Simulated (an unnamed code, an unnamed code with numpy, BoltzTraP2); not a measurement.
# CrAgS2: gap and masses at several levels of theory

Which level of theory is worth its cost for the band edges of CrAgS2?

Calculated with the unnamed code; DFT PBEsol, scalar-relativistic, plane waves, PAW, in the first sound run; inputs show where later runs differ.

The database entry behind the starting cell differs from later determinations by our own check (c about 0.3 % short), so it need not match the best structure at ambient conditions.

### Step 1. The structure

It takes space group R3m (No. 160, trigonal). The conventional cell has a = 3.497 Å, b = 3.497 Å, c = 20.481 Å, α = 90.00°, β = 90.00°, γ = 120.00°. Cr has 6 S at 2.39 to 2.45 Å nearest. Nearest to Ag lie 4 S at 2.36 to 2.71 Å. Nearest to S lie 1 Ag at 2.36 Å and 3 Cr at 2.39 Å. S has 3 Cr at 2.45 Å and 3 Ag at 2.71 Å nearest. Farther neighbours and most contacts between anions are not listed.

### Step 2. Run at the given cell

The cell keeps its given size, so that the results do not carry the functional's error in volume. The ions relax in it.

File input.yaml:

```yaml
crystal:
  lattice:
    - [1.7487, 1.009612, 6.827]
    - [-1.7487, 1.009612, 6.827]
    - [0.0, -2.019225, 6.827]
  atoms:
    - { symbol: Cr, position: [1.0, 0.0, 0.0], spin: 2.93 }
    - { symbol: Ag, position: [0.844, 0.844, 0.844] }
    - { symbol: S, position: [0.7287, 0.7287, 0.7287] }
    - { symbol: S, position: [0.2659, 0.2659, 0.2659] }
kpoints:
  mp_grid: { grid: [9, 9, 9] }
hamiltonian:
  xc: pbesol
scf:
  occupations: { method: gaussian, width: 0.02 }
output:
  forces: true
  stress: true
  eigenvalues: true
  populations: true
magnetization:
  spin_polarized: true
relax:
  adjacent_minimum: "off"
  f_tol: 0.001
  max_steps: 60
```

The run is started by

```bash
dft run input.yaml --threads 2 --pin off --max-ram 5120MiB --backend cpu --events-out ev --progress --plain --runs-dir out
```

Numbers of over 12 decimals in the logs are rounded to 6 here.

The log of the run:

```text
[...]
- { symbol: Ag, position: [0.845696, 0.845696, 0.845696] }
    - { symbol: S, position: [0.726909, 0.726909, 0.726909] }
    - { symbol: S, position: [0.266826, 0.266826, 0.266826] }
--- Löwdin populations: 4 sites ---
  site symbol       q [e]    m [muB]
     0     Cr     13.3576     3.0144
     1     Ag     18.4839     0.0357
     2      S      6.3830    -0.0861
     3      S      6.5184    -0.0113
  spilling = 0.005714 (of n_electrons = 45.000000)
[key lines of the parts left out:]
SCF converged after 4 iterations
Magnetization: 3.0000 μB (24.0000 up, 21.0000 down)
Free energy (F): -12643.074308 eV
Fermi energy:    10.468128 eV
P = ⅓ Tr σ = -3.3977 GPa (-33.977 kbar)
```

Elapsed: 53 s, on 2 threads of Intel Xeon 6975P-C (Granite Rapids), shared host; peak memory 0.61 GiB.

The steps of the relaxation:

```tsv
step	energy less that of the first step (eV)	largest force component (eV/Å)
1	0.0000	0.5743
2	-0.0170	0.1955
3	-0.0201	0.0217
4	-0.0201	0.0070
5	-0.0201	0.0019
6	-0.0201	0.0000
```

The run keeps the 6 symmetry operations that it works with, so distortions that break them were not tested.

The atoms that moved most (Å):

```tsv
atom	dx	dy	dz	length
S3	0.000	0.000	-0.037	0.037
Ag2	0.000	0.000	0.035	0.035
S4	0.000	0.000	0.019	0.019
Cr1	0.000	0.000	-0.017	0.017
```

The relaxed structure:

```xyz
4
Lattice="1.7487 1.0096 6.8270 -1.7487 1.0096 6.8270 0.0000 -2.0192 6.8270" Properties=species:S:1:pos:R:3 pbc="T T T"
Cr    1.7487    1.0096    6.8100
Ag    0.0000    0.0000   17.3207
S     0.0000    0.0000   14.8878
S     0.0000    0.0000    5.4649
```

This step gave:

```yaml
free_energy: -12643.0743 eV
magnetization: 3.000 μB
absolute_magnetization: 3.248 μB
site_moments: 2.636, 0.01219, -0.05438, -0.01535 μB
pressure: -3.398 GPa
energy_per_atom: -3160.7686 eV
volume_per_atom: 18.08 Å³
gap_by_spin: 0.7986, 0.8304 eV
vbm_k: 0, 0.1111, -0.1111
cbm_k: 0.1111, -0.4444, -0.4444
gap_on_the_ground_state_mesh: 0.6427 eV
direct_gap_on_the_ground_state_mesh: 0.8182 eV
```

The relaxation ends 5.0 meV an atom lower, with a largest force component of 2.5e-5 eV/Å.

### Step 3. Effective masses

The curvature is taken from levels at small steps around each extremum, in 13 directions and at two step lengths.

File input.yaml:

```yaml
crystal:
  lattice:
    - [1.7486999286, 1.0096122079, 6.8270000246]
    - [-1.7486999286, 1.0096122079, 6.8270000246]
    - [0.0, -2.0192249157, 6.8269999507]
  atoms:
    - { symbol: Cr, position: [0.9991690172, -0.0008309828, -0.0008309828], spin: 2.9 }
    - { symbol: Ag, position: [0.8456963876, 0.8456963876, 0.8456963876] }
    - { symbol: S, position: [0.7269089691, 0.7269089691, 0.7269089691] }
    - { symbol: S, position: [0.2668256262, 0.2668256262, 0.2668256262] }
kpoints:
  mp_grid: { grid: [9, 9, 9] }
hamiltonian:
  xc: pbesol
scf:
  occupations: { method: gaussian, width: 0.01 }
  n_extra_bands: 10
output:
  eigenvalues: true
  populations: true
  eigenstates:
    kpoints:
      - [0.249284899, -0.341407955, -0.341407955]
      - [0.251511413, -0.343634469, -0.341407955]
      - [0.250570378, -0.340122477, -0.343978912]
      - [0.257977306, -0.332715549, -0.332715549]
      - [0.251768253, -0.342073368, -0.343225897]
      - [0.249950312, -0.343891309, -0.339590014]
      - [0.257005742, -0.336835879, -0.335261496]
      - [0.244712823, -0.349128798, -0.347554415]
      [... 257 more points cut here ...]
magnetization:
  spin_polarized: true
checkpoint:
  read: start.run
  write: ck
  compress: false
  write_wavefunctions: false
  write_every: 100000
```

The log of the run:

```text
[...]
k-point 2 ↑: bands = [... 19 lower, 8.3624, 8.8934, 9.4064, 9.7317, 10.1208, 11.1976, 12.1718, 13.3775, ... 6 higher]
  k-point 84 ↓: bands = [... 19 lower, 8.9000, 9.3118, 11.5102, 11.7684, 12.3204, 12.9839, 13.6923, 14.2828, ... 6 higher]
--- Löwdin populations: 4 sites ---
  site symbol       q [e]    m [muB]
     0     Cr     13.3576     3.0144
     1     Ag     18.4839     0.0357
     2      S      6.3830    -0.0861
     3      S      6.5184    -0.0113
  spilling = 0.005714 (of n_electrons = 45.000000)
[key lines of the parts left out:]
SCF converged after 2 iterations
Magnetization: 3.0000 μB (24.0000 up, 21.0000 down)
Free energy (F): -12643.074329 eV
Fermi energy:    10.468135 eV
```

Run time: 27 s. Hardware: 2 threads; peak memory 0.78 GiB.

Numbers from this step:

| Quantity | Value |
| --- | --- |
| gap | 0.5918 eV |
| least direct gap at the extrema | 0.7827 eV |

Principal masses from central differences at 0.008 and 0.03 1/Å; none where several bands meet, where no mass tensor could be fitted or where the gap at the point is too small for a parabola. Band extrema:

```tsv
band	point	k1	k2	k3	valleys in the zone	degeneracy	E - E_VBM (eV)	direct gap there (eV)	m1 (m_e)	m2 (m_e)	m3 (m_e)	DOS mass of one valley (m_e)	conductivity mass (m_e)	non-parabolicity (1/eV)
conduction	(-0.75,-0.34,-0.34)	0.2493	-0.3414	-0.3414	6	1	0.5918	1.062	0.438	0.453	4.92	0.992	0.639	-
conduction	F	0	-0.5	-0.5	3	1	0.5993	1.2	-	-	-	-	-	-
conduction	(0.2,0.2,0.48)	0.2008	0.2008	0.4804	6	1	0.6488	0.7827	0.268	0.405	0.477	0.373	0.362	-
valence	(0,0.17,-0.17)	0	0.1733	-0.1733	6	1	0	1.021	0.36	1.94	2.1	1.14	0.796	-
valence	(-0.61,-0.5,-0.39)	0.3904	-0.5	-0.3904	6	1	-0.0721	1.415	1.56	3.66	8.77	3.68	2.91	-
```

The refined gap is 0.592 eV, 51 meV under the value on the ground-state mesh, which misses an extremum.

### Step 4. Self-consistent run, BLYP

This step: DFT BLYP, scalar-relativistic, plane waves, PAW (unnamed code).

input.yaml, the sections that differ from step 3:

```yaml
hamiltonian:
  xc: blyp
scf:
  occupations: { method: gaussian, width: 0.01 }
output:
  forces: true
  stress: true
  eigenvalues: true
  populations: true
# crystal, kpoints, magnetization: as in step 3
# checkpoint: removed
```

The log of the run:

```text
[...]
Crystal: 4 atoms, lattice volume = 72.319 Å³
Basis set: ecut = 420 eV, 1415 PW (Γ), FFT grids on a1−a3, a2−a3, a3, exchange–correlation on 48×48×96 points (8 copies of the dense FFT grid, shifted against one another)
Bands: 29, of which v1, the nominal top of the filled ones, is band 23 counted from 1 (22 counted from 0)
[...]
k-point 84 ↓: bands = [... 19 lower, 9.3903, 9.7886, 11.9634, 12.2001, 12.7585, 13.4492, 14.1098, 14.7681, ... 2 higher]
--- Löwdin populations: 4 sites ---
  site symbol       q [e]    m [muB]
     0     Cr     13.3216     2.9682
     1     Ag     18.4802     0.0360
     2      S      6.4171    -0.0561
     3      S      6.5548     0.0110
  spilling = 0.005031 (of n_electrons = 45.000000)
[key lines of the parts left out:]
SCF converged after 11 iterations
Magnetization: 3.0000 μB (24.0000 up, 21.0000 down)
Free energy (F): -12805.555049 eV
Fermi energy:    10.963408 eV
P = ⅓ Tr σ = 7.1881 GPa (71.881 kbar)
```

The job ended after 18 s (2 threads; peak memory 0.58 GiB).

Numbers from this step:

* free energy: -12805.5550 eV
* absolute magnetization: 3.174 μB
* site moments: 2.626, 0.01644, -0.03341, 0.001959 μB
* pressure: 7.188 GPa
* energy per atom: -3201.3888 eV
* gap by spin: 0.9810, 0.9010 eV
* gap on the ground-state mesh: 0.7161 eV
* direct gap on the ground-state mesh: 0.9730 eV

At this level the gap is 0.72 eV on the k-mesh of the self-consistent run, which can miss the band edges. The cell carries a net spin moment of 3.00 μB and an absolute one of 3.17 μB.

### Step 5. Curvature at the band edges, BLYP

File input.yaml:

```yaml
crystal:
  lattice:
    - [1.7486999286, 1.0096122079, 6.8270000246]
    - [-1.7486999286, 1.0096122079, 6.8270000246]
    - [0.0, -2.0192249156, 6.8269999507]
  atoms:
    - { symbol: Cr, position: [0.9991690172, -0.0008309828, -0.0008309828], spin: 2.89 }
    - { symbol: Ag, position: [0.8456963876, 0.8456963876, 0.8456963876] }
    - { symbol: S, position: [0.7269089691, 0.7269089691, 0.7269089691] }
    - { symbol: S, position: [0.2668256262, 0.2668256262, 0.2668256262] }
kpoints:
  mp_grid: { grid: [9, 9, 9] }
hamiltonian:
  xc: blyp
scf:
  occupations: { method: gaussian, width: 0.01 }
  n_extra_bands: 10
output:
  eigenvalues: true
  populations: true
  eigenstates:
    kpoints:
      - [0.0, -0.5, -0.5]
      - [0.002226514, -0.502226514, -0.5]
      - [0.001285478, -0.498714522, -0.502570957]
      - [0.008692406, -0.491307594, -0.491307594]
      - [0.002483353, -0.500665413, -0.501817941]
      - [0.000665413, -0.502483353, -0.498182059]
      - [0.007720843, -0.495427924, -0.493853541]
      - [-0.004572076, -0.507720843, -0.506146459]
      [... 257 more points cut here ...]
magnetization:
  spin_polarized: true
checkpoint:
  read: start.run
  write: ck
  compress: false
  write_wavefunctions: false
  write_every: 100000
```

The log of the run:

```text
[...]
k-point 2 ↑: bands = [... 19 lower, 8.8757, 9.3981, 9.8915, 10.2088, 10.5740, 11.8373, 12.7461, 13.9468, ... 6 higher]
  k-point 84 ↓: bands = [... 19 lower, 9.3903, 9.7886, 11.9635, 12.2002, 12.7586, 13.4493, 14.1099, 14.7682, ... 6 higher]
--- Löwdin populations: 4 sites ---
  site symbol       q [e]    m [muB]
     0     Cr     13.3215     2.9682
     1     Ag     18.4802     0.0360
     2      S      6.4171    -0.0561
     3      S      6.5548     0.0110
  spilling = 0.005031 (of n_electrons = 45.000000)
[key lines of the parts left out:]
SCF converged after 2 iterations
Magnetization: 3.0000 μB (24.0000 up, 21.0000 down)
Free energy (F): -12805.555050 eV
Fermi energy:    10.963469 eV
```

The job ended after 34 s (2 threads; peak memory 0.8 GiB; 67 s of CPU time).

This step gave:

```
site moments                        : 2.626, 0.01645, -0.03341, 0.001960 μB
gap by spin                         : 0.9811, 0.9011 eV
gap                                 : 0.675 eV
direct gap on the ground-state mesh : 0.9729 eV
least direct gap at the extrema     : 1.192 eV
```

Principal masses from central differences at 0.008 and 0.03 1/Å; none where several bands meet, where no mass tensor could be fitted or where the gap at the point is too small for a parabola; further search points (duplicates, points on the flank of a listed extremum, points without a mass tensor) are left out. Band extrema:

```tsv
band	point	k1	k2	k3	valleys in the zone	degeneracy	E - E_VBM (eV)	direct gap there (eV)	m1 (m_e)	m2 (m_e)	m3 (m_e)	DOS mass of one valley (m_e)	conductivity mass (m_e)	non-parabolicity (1/eV)
conduction	F	0	-0.5	-0.5	3	1	0.675	1.285	0.46	0.539	29.3	1.94	0.738	-
conduction	(0.22,0.64,0.64)	0.2162	-0.3608	-0.3608	6	1	0.677	1.192	0.478	0.491	21.1	1.71	0.719	-
valence	(0,0.17,-0.17)	0	0.1711	-0.1711	6	1	0	1.236	0.44	1.9	2.3	1.24	0.927	-
valence	(-0.61,-0.5,-0.39)	0.3917	-0.5	-0.3917	6	1	-0.0865	1.586	1.66	4.65	10.6	4.34	3.29	-
```

The gap goes from 0.59 eV at the first level to 0.68 eV.

### Step 6. The levels side by side

This step: a comparison of the levels above (unnamed code with numpy post-processing).

Conductivity masses. Electrons: thermal values at 300 K, over all valleys and branches. Holes: thermal values at 300 K, over all valleys and branches. CPU times add up the ground-state, band and mass runs of each level on shared hosts; where the first level's ground state is a relaxation, they do not compare like with like.

```tsv
level	gap (eV)	VBM	CBM	electron conductivity mass (mₑ)	hole conductivity mass (mₑ)	CPU (s)
PBEsol, PAW	0.592	k = (0, 0.17, -0.17)	k = (-0.75, -0.34, -0.34)	0.7	1.5	305
BLYP, PAW	0.675	k = (0, 0.17, -0.17)	F	0.78	1.61	272
```

### Step 7. Outcome

```json
{
  "PBEsol, PAW": "gap 0.59 eV, k = (0, 0.17, -0.17) to k = (-0.75, -0.34, -0.34), electron conductivity mass 0.7 mₑ",
  "BLYP, PAW": "gap 0.68 eV, k = (0, 0.17, -0.17) to F, electron conductivity mass 0.78 mₑ"
}
```

In words: The electron mass stays between 0.7 and 0.78 mₑ. At the common cell the levels leave pressures from -3.4 to 7.2 GPa; each relaxed on its own would give another gap. The place of the conduction-band minimum depends on the level. Every level here is semilocal, and such functionals tend to give gaps that are too small, so their spread is no measure of the error. All levels share one cell, so the differences come from the level of theory, with the cutoffs and files that go with it.

[Launcher and loader lines and one remark on files are left out of these logs.]

[Logs are printed without paths, hosts, clocks, repeated set-up lines and the standing remarks that a program may print on its own settings, such as how far it seeks lower states.]

[Hosts, paths, dates, database ids (printed as entryN), source tags and the programs' standing remarks are cut or masked in the printed files.]
